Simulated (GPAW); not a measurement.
# Optical spectrum of MoS2, level by level

Aim: to see which settings the spectrum of MoS2 depends on, and what each costs.

Calculated with GPAW 26.7.0; DFT, LDA, plane-wave PAW (GPAW data sets), scalar-relativistic, RPA, optical limit.

## 1. The starting structure

The structure is trigonal, space group R3m (No. 160). The conventional cell has a = 3.160 Å, b = 3.160 Å, c = 18.450 Å, α = 90.00°, β = 90.00°, γ = 120.00°. Nearest to Mo lie 6 S at 2.39 Å. S has 3 Mo at 2.39 Å nearest. S has 3 Mo at 2.39 Å nearest. Farther neighbours and most contacts between anions are not listed.

## 2. Ground state

First the ground state: is it a metal or has it a gap?

This step: DFT, LDA, plane-wave PAW (GPAW data sets), scalar-relativistic, ground state (GPAW 26.7.0).

File gs.py:

```python
from ase import Atoms
from ase.dft.bandgap import bandgap
from gpaw import GPAW, PW, FermiDirac

atoms = Atoms(['Mo', 'S', 'S'],
              cell=[[1.579999999983, 0.912213425310, 6.150000000000],
                    [-1.579999999983, 0.912213425310, 6.150000000000],
                    [0.000000000000, -1.824426850620, 6.150000000000]],
              scaled_positions=[[0.000000000000, 0.000000000000, 0.000000000000],
                                [0.417000000000, 0.417000000000, 0.417000000000],
                                [0.250000000000, 0.250000000000, 0.250000000000]],
              pbc=[True, True, True])
atoms.calc = GPAW(mode=PW(450), xc='LDA', kpts={'size': (8, 8, 8), 'gamma': True},
                  occupations=FermiDirac(0.05), maxiter=150, txt='gs.txt')
print('energy (eV)', atoms.get_potential_energy())
print('Fermi level (eV)', atoms.calc.get_fermi_level())
print('valence electrons', atoms.calc.get_number_of_electrons())
print('gap (eV)', bandgap(atoms.calc, output=None)[0])
print('direct gap (eV)', bandgap(atoms.calc, direct=True, output=None)[0])
atoms.calc.write('gs.gpw')
```

Launch:

```
$ OMP_NUM_THREADS=1 python gs.py
```

Numbers of over 12 decimals in the logs are rounded to 6 here.

The log of the run:

```text
__  _  _
 | _ |_)|_||  |
 |__||  | ||/\| - 26.7.0

Versions:
  Python: 3.12.14
  ASE:    3.29.0
  Numpy:  2.5.5
  Scipy:  1.18.1
  Libxc:  7.0.0

Input parameters:
  mode=PW(ecut=450.000000),
  kpts=MonkhorstPack(size=(8, 8, 8), gamma=True),
  maxiter=150,
  occupations=Occupations(name='fermi-dirac', width=0.05, fixmagmom=False),
  xc=XC(name='LDA')

Diagonalizing LCAO Hamiltonian
Converting LCAO to pw mode

       S

[...]
|         18 |        16.070 |     0.000 |
|         19 |        16.390 |     0.000 |

Gap: 0.950 eV
Transition (v -> c):
  (s=0, k=64, n=12, [0.50, 0.50, 0.50]) -> (s=0, k=8, n=13, [0.25, 0.00, -0.12])
Direct/indirect transitions are different
Direct gap: 2.003 eV
Transition at: (s=0, k=22, n=12, [0.38, 0.00, -0.38])

--- standard output ---
energy (eV) -24.824228
Fermi level (eV) 8.526062
valence electrons 26.0
gap (eV) 0.950342
direct gap (eV) 2.003046
[key lines of the parts left out:]
Converged in 10 steps
Free energy:     -24.824229
dipole moment: (-0.000000, -0.000000, -86.451474)  # |e|*Ang
```

Elapsed: 26 s, on 1 thread of Intel Xeon 6975P-C (Granite Rapids), shared host; peak memory 0.21 GiB.

Numbers from this step:

```
energy                 : -24.82 eV
Fermi energy           : 8.526 eV
gap on the k-mesh      : 0.9503 eV
direct gap on the mesh : 2.003 eV
electrons              : 26
```

There is a gap, 0.95 eV on this mesh (points off the mesh can give less), so no carriers' term is needed.

## 3. Bands for the response

The response needs many more empty bands than the density does.

This step: DFT, LDA, plane-wave PAW (GPAW data sets), scalar-relativistic, bands at fixed density (GPAW 26.7.0).

File nscf.py:

```python
from ase.dft.bandgap import bandgap
from gpaw import GPAW, FermiDirac

calc = GPAW('gs.gpw').fixed_density(kpts={'size': (18, 18, 18), 'gamma': True}, nbands=46, convergence={'bands': 40},
                                    occupations=FermiDirac(0.001), txt='nscf.txt')
print('gap (eV)', bandgap(calc, output=None)[0])
print('direct gap (eV)', bandgap(calc, direct=True, output=None)[0])
print('top band over the Fermi level (eV)', min(calc.get_eigenvalues(kpt=k)[39] for k in range(len(calc.get_ibz_k_points()))) - calc.get_fermi_level())
calc.write('full.gpw', mode='all')
```

Launch:

```
$ OMP_NUM_THREADS=1 python nscf.py
```

The log of the run:

```text
Diagonalizing LCAO Hamiltonian
Converting LCAO to pw mode
convergence criteria:
- Maximum integral of absolute [eigenst]ate change: 4e-08 eV^2 / valence electron
maximum number of iterations: 150

SCF iterations
|iter     |      energy | eigst |  dens |
|iter:   1||             | +3.34 |       |
|iter:   2||             | +2.02 |       |
|iter:   3||             | +1.09 |       |
[...]
|iter:  12||             | -6.68 |       |
|iter:  13||             | -7.29 |       |
|iter:  14||             | -7.76c|       |
SCF steps: 14
  __  _  _
 | _ |_)|_||  |
 |__||  | ||/\| - 26.7.0

Versions:
  Python: 3.12.14
  ASE:    3.29.0
  Numpy:  2.5.5
  Scipy:  1.18.1
  Libxc:  7.0.0

Input parameters:
  mode=PW(ecut=450.000000),
  convergence={'bands': 40},
  gpts=array([32, 32, 32]),
  kpts=MonkhorstPack(size=(18, 18, 18), gamma=True),
  maxiter=150,
  nbands=46,
  occupations=Occupations(name='fermi-dirac', width=0.001, fixmagmom=False),
  parallel={},
  xc=XC(name='LDA')

--- standard output ---
gap (eV) 0.862953
direct gap (eV) 1.693148
top band over the Fermi level (eV) 26.196272
```

Run time: 9.7 min. Hardware: 1 thread; peak memory 0.85 GiB.

Numbers from this step:

| Property | Result |
| --- | --- |
| gap on the k-mesh | 0.8630 eV |
| direct gap on the mesh | 1.693 eV |

## 4. Dielectric function, RPA

Transitions between filled and empty bands, summed over the zone, give the optical response, so mesh, band count and broadening shape it.

The induced potential is part of this response.

This step: DFT, LDA, plane-wave PAW (GPAW data sets), scalar-relativistic, RPA, optical limit (GPAW 26.7.0).

File df.py:

```python
from gpaw.response.df import DielectricFunction

df = DielectricFunction('full.gpw', frequencies={'type': 'nonlinear', 'domega0': 0.03, 'omega2': 8},
                        ecut=80,
                        eta=0.1,
                        nbands=40,
                        txt='df.txt')
for direction in ['x', 'z']:
    df.get_dielectric_function(xc='RPA', direction=direction, filename=f'df_{direction}.csv')
```

Launch:

```
$ OMP_NUM_THREADS=1 python df.py
```

The log of the run:

```text
Using integrator: PointIntegrator
NonLinearFrequencyDescriptor(from 0.000 to 90.926 eV, 532 points)
Nonperiodic BCs:  [False False False]
Using integrator: PointIntegrator
NonLinearFrequencyDescriptor(from 0.000 to 90.926 eV, 532 points)
Nonperiodic BCs:  [False False False]

Calculating chi0 body with:
    Ground state adapter containing:
    Number of spins: 1
    Number of kpoints: 5832
    Number of irreducible kpoints: 580
    Number of completely occupied states: 13
    Number of partially occupied states: 13

    Linear response parametrization:
    q_c: [0.0, 0.0, 0.0]
[...]
Calculating chi0 optical extensions with:
    Ground state adapter containing:
    Number of spins: 1
    Number of kpoints: 5832
    Number of irreducible kpoints: 580
    Number of completely occupied states: 13
    Number of partially occupied states: 13

    Linear response parametrization:
    Number of frequency points: 532
    Planewave cutoff: 80.0
    Number of bands: 40
    Number of planewaves: 87
    Broadening (eta): 0.1
Integrating chi0 head and wings.

Symmetries of q_c:
    Direct symmetries (Uq -> q): 6
    Indirect symmetries (TUq -> q): 6
In total 12 allowed symmetries.

580 groups of equivalent kpoints. 90.054870% reduction.

Integral kind: spectral function wings
```

The job ended after 2.4 min (1 thread; peak memory 0.5 GiB).

Numbers from this step:

```
electronic dielectric constant ε∞, mean over x, y and z (by symmetry where fewer were run) : 11.19
main peak of Im epsilon, first axis                                                        : 2.963 eV
```

Values under the direct gap are tails of Lorentzian lines. Im ε against photon energy; read off at these points:

```tsv
photon energy (eV)	E ∥ x	E ∥ z
0.00	0	0
0.50	0.124	0.0277
1.00	0.323	0.0671
1.50	1.09	0.152
2.00	5.76	0.556
2.50	14.1	5.67
3.00	25.6	3.70
3.50	16.5	3.27
4.00	13.7	2.89
4.50	13.9	2.64
5.00	10.5	3.47
5.50	6.93	2.66
6.00	6.84	2.93
6.50	7.04	2.91
7.00	4.91	2.65
7.50	3.53	3.16
8.00	3.10	3.39
8.50	2.11	3.56
9.00	2.52	5.16
9.28	3.11	6.18
9.50	3.45	5.88
10.00	4.07	6.15
10.17	4.37	5.85
10.50	4.01	5.74
11.00	3.64	5.28
11.50	3.36	5.32
12.00	3.09	5.29
12.50	2.51	3.99
13.00	2.15	2.92
13.50	2.01	2.92
14.00	1.73	2.97
14.50	1.83	2.20
15.00	1.54	1.73
15.50	1.26	1.75
16.00	1.11	1.70
16.50	0.875	1.58
17.00	0.836	1.53
17.50	0.946	1.40
18.00	0.903	1.27
18.50	0.895	1.02
19.00	0.773	0.797
19.50	0.723	0.882
```

The Im ε (E ∥ x) has its highest peak at 2.98 eV. 

## 5. Bootstrap kernel with scissors of 0.5 eV

The bootstrap kernel takes its long-range strength from the dielectric function itself, with no typed parameter.

This step: DFT, LDA, plane-wave PAW (GPAW data sets), scalar-relativistic, linear-response TDDFT with the bootstrap kernel, optical limit (GPAW 26.7.0).

File df.py:

```python
from gpaw.response.df import DielectricFunction

df = DielectricFunction('full.gpw', frequencies={'type': 'nonlinear', 'domega0': 0.03, 'omega2': 8},
                        ecut=80,
                        eta=0.1,
                        nbands=40,
                        eshift=0.5,
                        txt='df.txt')
for direction in ['x']:
    df.get_dielectric_function(xc='Bootstrap', direction=direction, filename=f'df_{direction}.csv')
```

Launch:

```
$ OMP_NUM_THREADS=1 python df.py
```

The log of the run:

```text
Using integrator: PointIntegrator
NonLinearFrequencyDescriptor(from 0.000 to 90.926 eV, 532 points)
Nonperiodic BCs:  [False False False]
Using integrator: PointIntegrator
NonLinearFrequencyDescriptor(from 0.000 to 90.926 eV, 532 points)
Nonperiodic BCs:  [False False False]

Calculating chi0 body with:
    Ground state adapter containing:
    Number of spins: 1
    Number of kpoints: 5832
    Number of irreducible kpoints: 580
    Number of completely occupied states: 13
    Number of partially occupied states: 13

    Linear response parametrization:
    q_c: [0.0, 0.0, 0.0]
[...]
Calculating chi0 optical extensions with:
    Ground state adapter containing:
    Number of spins: 1
    Number of kpoints: 5832
    Number of irreducible kpoints: 580
    Number of completely occupied states: 13
    Number of partially occupied states: 13

    Linear response parametrization:
    Number of frequency points: 532
    Planewave cutoff: 80.0
    Number of bands: 40
    Number of planewaves: 87
    Broadening (eta): 0.1
Integrating chi0 head and wings.

Symmetries of q_c:
    Direct symmetries (Uq -> q): 6
    Indirect symmetries (TUq -> q): 6
In total 12 allowed symmetries.

580 groups of equivalent kpoints. 90.054870% reduction.

Integral kind: spectral function wings
```

Run time: 2.1 min. Hardware: 1 thread; peak memory 0.51 GiB.

Numbers from this step:

- electronic dielectric constant ε∞ along x: 13.12
- main peak of Im epsilon, first axis: 3.394 eV

The runs together. Table of Im ε by photon energy; read off at these points:

```tsv
photon energy (eV)	base run	bootstrap kernel with scissors of 0.5 eV
0.00	0	0
0.50	0.124	0.0868
1.00	0.323	0.204
1.50	1.09	0.428
2.00	5.76	1.40
2.50	14.1	7.22
3.00	25.6	19.0
3.38	18.3	29.5
3.50	16.5	28.1
4.00	13.7	16.6
4.50	13.9	13.6
5.00	10.5	13.6
5.50	6.93	10.1
6.00	6.84	6.67
6.50	7.04	6.62
7.00	4.91	6.80
7.50	3.53	4.67
8.00	3.10	3.42
8.50	2.11	2.99
9.00	2.52	2.08
9.50	3.45	2.51
10.00	4.07	3.43
10.17	4.37	3.10
10.50	4.01	4.07
11.00	3.64	3.94
11.50	3.36	3.57
12.00	3.09	3.29
12.50	2.51	3.02
13.00	2.15	2.44
13.50	2.01	2.10
14.00	1.73	1.96
14.50	1.83	1.69
15.00	1.54	1.78
15.50	1.26	1.51
16.00	1.11	1.24
16.50	0.875	1.09
17.00	0.836	0.862
17.50	0.946	0.832
18.00	0.903	0.939
18.50	0.895	0.892
19.00	0.773	0.885
19.50	0.723	0.766
```

ε∞ along x goes from 13.7 to 13.1 and the main peak goes from 2.96 to 3.39 eV, at about the same cost with the bands' step included (this step alone took 2.1 min, against 2.4 min). Kernel and scissors change together here, so their effects are mixed. The two runs hold different numbers of directions, so their times don't compare closely.

## 6. Another setting tried

In this try the input is made faulty on purpose, to show what that does.

This step: DFT, LDA, plane-wave PAW (GPAW data sets), scalar-relativistic, RPA, optical limit (GPAW 26.7.0).

File df.py:

```python
from gpaw.response.df import DielectricFunction

df = DielectricFunction('full.gpw', frequencies={'type': 'nonlinear', 'domega0': 0.03, 'omega2': 8},
                        ecut=80,
                        eta=0.005,
                        nbands=40,
                        txt='df.txt')
for direction in ['x']:
    df.get_dielectric_function(xc='RPA', direction=direction, filename=f'df_{direction}.csv')
```

Launch:

```
$ OMP_NUM_THREADS=1 python df.py
```

The log of the run:

```text
Using integrator: PointIntegrator
NonLinearFrequencyDescriptor(from 0.000 to 90.926 eV, 532 points)
Nonperiodic BCs:  [False False False]
Using integrator: PointIntegrator
NonLinearFrequencyDescriptor(from 0.000 to 90.926 eV, 532 points)
Nonperiodic BCs:  [False False False]

Calculating chi0 body with:
    Ground state adapter containing:
    Number of spins: 1
    Number of kpoints: 5832
    Number of irreducible kpoints: 580
    Number of completely occupied states: 13
    Number of partially occupied states: 13

    Linear response parametrization:
    q_c: [0.0, 0.0, 0.0]
    Number of frequency points: 532
    Planewave cutoff: 80.0
    Number of bands: 40
    Number of planewaves: 87
    Broadening (eta): 0.005

Integrating chi0 body.

Symmetries of q_c:
    Direct symmetries (Uq -> q): 6
    Indirect symmetries (TUq -> q): 6
In total 12 allowed symmetries.

580 groups of equivalent kpoints. 90.054870% reduction.

Integral kind: spectral function

Calculating chi0 optical extensions with:
    Ground state adapter containing:
    Number of spins: 1
    Number of kpoints: 5832
    Number of irreducible kpoints: 580
    Number of completely occupied states: 13
    Number of partially occupied states: 13

    Linear response parametrization:
    Number of frequency points: 532
    Planewave cutoff: 80.0
    Number of bands: 40
    Number of planewaves: 87
    Broadening (eta): 0.005
Integrating chi0 head and wings.

Symmetries of q_c:
    Direct symmetries (Uq -> q): 6
    Indirect symmetries (TUq -> q): 6
In total 12 allowed symmetries.

580 groups of equivalent kpoints. 90.054870% reduction.

Integral kind: spectral function wings
```

Elapsed: 2.2 min, on 1 thread; peak memory 0.51 GiB.

The run finished. A setting was moved off its sound value on purpose, so it serves as a test and not as the result.

The fault put into the input: a broadening far under the mesh's level spacing.

The base run's input doesn't have this fault.

ε∞ along x hardly moves (13.75 to 13.76), at about the same cost with the bands' step included (this step alone took 2.2 min, against 2.4 min). The lines are 0.005 eV wide here and 0.1 eV there, which moves peaks by itself.

The Im ε has structure finer than the step of the table below, so its rows give means over 0.5 eV, whole bins alone (the curve runs from 0 to 19.9 eV). Peaks (eV: height): sound run 2.98: 25.7; this run 1.70: 8.20, 1.95: 20.6, 2.55: 20.2, 2.90: 32.9, 3.30: 21.3, 4.52: 17.3, 4.93: 13.2.

The runs together. Im ε against photon energy; means over each step:

```tsv
photon energy (eV)	sound run	this run
0.5	0.127	0.00637
1.0	0.337	0.0170
1.5	1.44	0.850
2.0	5.29	4.64
2.5	13.6	13.6
3.0	23.6	27.2
3.5	16.8	17.3
4.0	13.4	13.3
4.5	12.9	13.4
5.0	10.2	10.5
5.5	7.40	6.97
6.0	6.94	6.97
6.5	6.79	7.16
7.0	4.95	4.89
7.5	3.65	3.45
8.0	3.04	2.96
8.5	2.11	1.83
9.0	2.56	2.40
9.5	3.27	3.31
10.0	3.92	4.10
10.5	3.97	4.02
11.0	3.62	3.70
11.5	3.34	3.37
12.0	3.08	3.16
12.5	2.55	2.53
13.0	2.18	2.14
13.5	1.97	1.95
14.0	1.79	1.75
14.5	1.78	1.83
15.0	1.53	1.53
15.5	1.27	1.23
16.0	1.09	1.07
16.5	0.875	0.830
17.0	0.834	0.793
17.5	0.940	0.949
18.0	0.915	0.905
18.5	0.889	0.904
19.0	0.783	0.769
19.5	0.723	0.721
```

## 7. Long-range kernel, α = 0.1 with scissors of 1.5 eV

A model kernel that shifts strength to the edge, as excitons do.

This step: DFT, LDA, plane-wave PAW (GPAW data sets), scalar-relativistic, linear-response TDDFT with the long-range kernel, α = 0.1, optical limit (GPAW 26.7.0).

File df.py:

```python
from gpaw.response.df import DielectricFunction

df = DielectricFunction('full.gpw', frequencies={'type': 'nonlinear', 'domega0': 0.03, 'omega2': 8},
                        ecut=80,
                        eta=0.1,
                        nbands=40,
                        eshift=1.5,
                        txt='df.txt')
for direction in ['x']:
    df.get_dielectric_function(xc='LR0.1', direction=direction, filename=f'df_{direction}.csv')
```

Launch:

```
$ OMP_NUM_THREADS=1 python df.py
```

The log of the run:

```text
Using integrator: PointIntegrator
NonLinearFrequencyDescriptor(from 0.000 to 90.926 eV, 532 points)
Nonperiodic BCs:  [False False False]
Using integrator: PointIntegrator
NonLinearFrequencyDescriptor(from 0.000 to 90.926 eV, 532 points)
Nonperiodic BCs:  [False False False]

Calculating chi0 body with:
    Ground state adapter containing:
    Number of spins: 1
    Number of kpoints: 5832
    Number of irreducible kpoints: 580
    Number of completely occupied states: 13
    Number of partially occupied states: 13

    Linear response parametrization:
    q_c: [0.0, 0.0, 0.0]
[...]
Calculating chi0 optical extensions with:
    Ground state adapter containing:
    Number of spins: 1
    Number of kpoints: 5832
    Number of irreducible kpoints: 580
    Number of completely occupied states: 13
    Number of partially occupied states: 13

    Linear response parametrization:
    Number of frequency points: 532
    Planewave cutoff: 80.0
    Number of bands: 40
    Number of planewaves: 87
    Broadening (eta): 0.1
Integrating chi0 head and wings.

Symmetries of q_c:
    Direct symmetries (Uq -> q): 6
    Indirect symmetries (TUq -> q): 6
In total 12 allowed symmetries.

580 groups of equivalent kpoints. 90.054870% reduction.

Integral kind: spectral function wings
```

It took 2.1 min on 1 thread; peak memory 0.51 GiB.

Read-outs, printed or worked out from the files:

```
electronic dielectric constant ε∞ along x : 10.94
main peak of Im epsilon, first axis       : 4.376 eV
```

The runs together. Table of Im ε by photon energy; read off at these points:

```tsv
photon energy (eV)	base run	long-range kernel, α = 0.1 with scissors of 1.5 eV
0.00	0	0
0.50	0.124	0.0405
1.00	0.323	0.0878
1.50	1.09	0.153
2.00	5.76	0.258
2.50	14.1	0.483
3.00	25.6	1.51
3.50	16.5	7.65
4.00	13.7	20.5
4.38	13.5	30.5
4.50	13.9	28.4
5.00	10.5	16.5
5.50	6.93	13.5
6.00	6.84	13.3
6.50	7.04	9.90
7.00	4.91	6.59
7.50	3.53	6.54
8.00	3.10	6.72
8.50	2.11	4.61
9.00	2.52	3.39
9.50	3.45	2.97
10.00	4.07	2.07
10.17	4.37	2.15
10.50	4.01	2.50
11.00	3.64	3.42
11.50	3.36	4.06
12.00	3.09	3.92
12.50	2.51	3.55
13.00	2.15	3.27
13.50	2.01	3.00
14.00	1.73	2.43
14.50	1.83	2.09
15.00	1.54	1.95
15.50	1.26	1.70
16.00	1.11	1.78
16.50	0.875	1.51
17.00	0.836	1.23
17.50	0.946	1.09
18.00	0.903	0.861
18.50	0.895	0.835
19.00	0.773	0.943
19.50	0.723	0.904
```

ε∞ along x goes from 13.7 to 10.9 and the main peak goes from 2.96 to 4.38 eV, at about the same cost with the bands' step included (this step alone took 2.1 min, against 2.4 min). Kernel and scissors change together here, so their effects are mixed. The two runs hold different numbers of directions, so their times don't compare closely.

(Continued in part 2 of 2.)

[Machine, clock and banner lines and Python warnings are left out of the logs.]

[Logs are printed without paths, hosts, clocks, repeated set-up lines and the standing remarks that a program may print on its own settings, such as how far it seeks lower states.]

[Hosts, paths, dates, database ids (printed as entryN), source tags and the programs' standing remarks are cut or masked in the printed files.]
